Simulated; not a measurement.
# What goes wrong in a band-gap calculation: SnSe2 (P-3m1), part 2 of 2

A sound PBE run on SnSe2 (P-3m1) is set beside faulty ones.

DFT, PBE, plane waves, PAW; PAW set soft_1.

So far. Step 2 (The sound run: PBE bands): The gap is indirect, with the least direct gap 0.56 eV higher.

## (5) Faulty input 3

File input.yaml:

```yaml
crystal:
  lattice:
    - [3.811, 0.0, 0.0]
    - [-1.9055, 3.3004228138, 0.0]
    - [0.0, 0.0, 6.136]
  atoms:
    - { symbol: Sn, position: [0.0, 0.0, 0.0] }
    - { symbol: Se, position: [0.3333333333, 0.6666666667, 0.2614399677] }
    - { symbol: Se, position: [0.6666666667, 0.3333333333, 0.7385600323] }
kpoints:
  mp_grid: { grid: [3, 3, 3] }
hamiltonian:
  xc: pbe
  pseudopotentials: { kind: paw, paw: { folder: soft_1 } }
scf:
  occupations: { method: fermi_dirac, width: 0.02 }
  n_extra_bands: 5
output:
  eigenvalues: true
  forces: true
  stress: true
  write_density: true
  write_potential: true
  elf: true
  volumetric_format: npy
```

The run is started by

```sh
$ dft run input.yaml --threads 3 --pin off --max-ram 92160MiB --backend cuda --events-out ev --progress --plain --runs-dir out --devices 1 --max-vram 13GiB
```

Numbers of over 12 decimals in the logs are rounded to 6 here.

The log of the run:

```text
[...]
GPUs: using 1 of 1 available (devices: 1).
[...]
GPU FFT provider: cuFFT
GPU libraries: cuBLAS 13.8.2, cuFFT 12.4.0, cuSOLVER 12.3.4
Crystal: 3 atoms, lattice volume = 77.178 Å³
Basis set: ecut = 420 eV, 1485 PW (Γ), exchange–correlation on 54×54×90 points (8 copies of the dense FFT grid, shifted against one another)
Bands: 28, of which v1, the nominal top of the filled ones, is band 23 counted from 1 (22 counted from 0)
Symmetry: 12 space group operations
[...]
k-points: 7 of 27
[...]
GPU buffer pool allocated for 32805 grid points (all kernels)
[...]
SCF iter   1: F=—  HF=-16963.383200 eV  |F-HF|=—  |Δ(HF+E_count)|=         —  Δρ=3.30e-2  dr2=1.63e0  ethr=3.10e-3  ⟨swp⟩=6.7  Hψ=881  notcnv=0
[...]
SCF iter   9: F=-16963.005835 eV  HF=-16963.005835 eV  |F-HF|=2.07e-8  |Δ(HF+E_count)|=   3.24e-7  Δρ=3.37e-6  dr2=1.08e-8  ethr=2.17e-10  ⟨swp⟩=15.6  Hψ=1704  notcnv=0
SCF 1 converged in 9 iterations: F = -16963.005835 eV  dr2 = 1.08e-8
[...]
SCF converged after 9 iterations
Free energy (F): -16963.005835 eV
[...]
Internal energy: -16963.005835 eV  (E = F + TS)
E sigma→0 (E₀):  -16963.005835 eV
Fermi energy:    8.303360 eV
[...]
--- Forces (eV/Å), atoms counted from 1 ---
  atom   1  Sn     0.00000000    -0.00000000     0.00000000
  atom   2  Se    -0.00000000     0.00000000    -0.14890203
  atom   3  Se     0.00000000    -0.00000000     0.14890203
  max |Σ_I F_I| component: 2.31e-18 eV/Å
--- Stress (GPa, compression-positive) ---
        5.743008       0.000000      -0.000000
       -0.000000       5.743008       0.000000
       -0.000000       0.000000       0.506606
  P = ⅓ Tr σ = 3.9975 GPa (39.975 kbar)
--- Band table (eV; the first three rows and the last of 7) ---
  k-point 0: bands = [... 19 lower, 7.4584, 7.6708, 7.6708, 7.8424, 8.9180, 11.1040, 12.6258, 12.6258, ... 1 higher]
  k-point 1: bands = [... 19 lower, 7.3448, 7.3448, 7.8423, 7.8423, 10.2166, 11.0518, 12.3816, 12.3816, ... 1 higher]
  k-point 2: bands = [... 19 lower, 5.0351, 5.8245, 7.2617, 7.8334, 9.4752, 11.8143, 13.1593, 13.5468, ... 1 higher]
  k-point 6: bands = [... 19 lower, 3.9375, 4.3715, 7.2452, 7.2452, 9.8654, 12.7053, 12.7053, 14.1318, ... 1 higher]
```

Run time: 6.6 s. Hardware: 1 × NVIDIA H100 80GB HBM3 (shared by 6 runs) with 3 threads of AMD EPYC 7R13 (Zen 3), shared host; peak memory 0.93 GiB.

It printed:

* Fermi energy: 8.303 eV
* pressure: 3.998 GPa
* gap: 0.9143 eV
* least direct gap: 1.076 eV

Q: What is wrong here?

The run ended normally, though the input holds a fault or crude settings.

The fault: gap read off a coarse mesh, no band path. The gap is then the least over a few points, which may miss the edges; the density is rough too. The gap by band count reads 0.91 eV against 0.53 eV.

## (6) Faulty input 4

Changes to input.yaml since step 5:

```diff
@@ -10,3 +10,3 @@
 kpoints:
-  mp_grid: { grid: [3, 3, 3] }
+  mp_grid: { grid: [1, 1, 1] }
 hamiltonian:
```

The log of the run:

```text
[...]
GPUs: using 1 of 1 available (devices: 1).
[...]
GPU FFT provider: cuFFT
GPU libraries: cuBLAS 13.8.2, cuFFT 12.4.0, cuSOLVER 12.3.4
Crystal: 3 atoms, lattice volume = 77.178 Å³
Basis set: ecut = 420 eV, 1485 PW (Γ), exchange–correlation on 54×54×90 points (8 copies of the dense FFT grid, shifted against one another)
Bands: 28, of which v1, the nominal top of the filled ones, is band 23 counted from 1 (22 counted from 0)
Symmetry: 12 space group operations
[...]
k-points: 1
[...]
GPU buffer pool allocated for 32805 grid points (all kernels)
[...]
SCF iter   1: F=—  HF=-16948.964590 eV  |F-HF|=—  |Δ(HF+E_count)|=         —  Δρ=5.83e-2  dr2=2.50e0  ethr=3.10e-3  ⟨swp⟩=7.0  Hψ=123  notcnv=0
[...]
SCF iter   9: F=-16948.612304 eV  HF=-16948.612304 eV  |F-HF|=7.25e-8  |Δ(HF+E_count)|=   1.18e-6  Δρ=6.23e-6  dr2=3.66e-8  ethr=2.17e-10  ⟨swp⟩=11.0  Hψ=242  notcnv=0
SCF 1 converged in 9 iterations: F = -16948.612304 eV  dr2 = 3.66e-8
[...]
SCF converged after 9 iterations
Free energy (F): -16948.612304 eV
[...]
Internal energy: -16948.612304 eV  (E = F + TS)
E sigma→0 (E₀):  -16948.612304 eV
Fermi energy:    8.906334 eV
[...]
--- Forces (eV/Å), atoms counted from 1 ---
  atom   1  Sn     0.00000000     0.00000000     0.00000000
  atom   2  Se     0.00000000     0.00000000     0.16224350
  atom   3  Se    -0.00000000    -0.00000000    -0.16224350
  max |Σ_I F_I| component: 5.39e-28 eV/Å
--- Stress (GPa, compression-positive) ---
       47.443755      -0.000000       0.000000
       -0.000000      47.443755       0.000000
        0.000000      -0.000000      16.896863
  P = ⅓ Tr σ = 37.2615 GPa (372.615 kbar)
--- Band table (eV) ---
  k-point 0: bands = [... 19 lower, 8.0638, 8.4258, 8.4258, 8.5216, 9.2907, 11.4105, 12.8077, 12.8077, ... 1 higher]
```

Run time: 6.2 s. Hardware: 1 × NVIDIA H100 80GB HBM3 (shared by 6 runs) with 3 threads; peak memory 0.87 GiB; 3.2 s of CPU time.

It printed:

```
Fermi energy     : 8.906 eV
pressure         : 37.26 GPa
gap              : 0.7691 eV
least direct gap : 0.7691 eV
```

Question: What is wrong here?

The run ended normally, though the input holds a fault or crude settings.

The fault: gap read at the zone centre alone. One k point gives a poor density, and only the levels at Γ. The gap by band count reads 0.77 eV against 0.53 eV.

## (7) Results

```json
{"sound run": "gap 0.53 eV", "lattice typed in bohr": "converged, gap -0.02 eV", "cutoff far too low": "converged, gap -3.17 eV", "gap read off a coarse mesh, no band path": "converged, gap 0.91 eV", "gap read at the zone centre alone": "converged, gap 0.77 eV"}
```

4 of the 4 faulty inputs ran to the end and printed a gap: a normal exit is no proof of a sound input, and warnings, forces and pressure in the log are worth a look.

[Paths, hosts, dates, memory and timing lines, banners, echoed tables and standing remarks are left out of the program output.]

[Logs are printed without paths, hosts, clocks, repeated set-up lines and the standing remarks that a program may print on its own settings, such as how far it seeks lower states.]

[Runs of the session that timed out or met a known fault of the program may be left out.]

[Cells called generated may have been cut or substituted from an entry of the Crystallography Open Database or the Materials Project.]

[Hosts, paths, dates, database ids (printed as entryN), source tags and the programs' standing remarks are cut or masked in the printed files.]
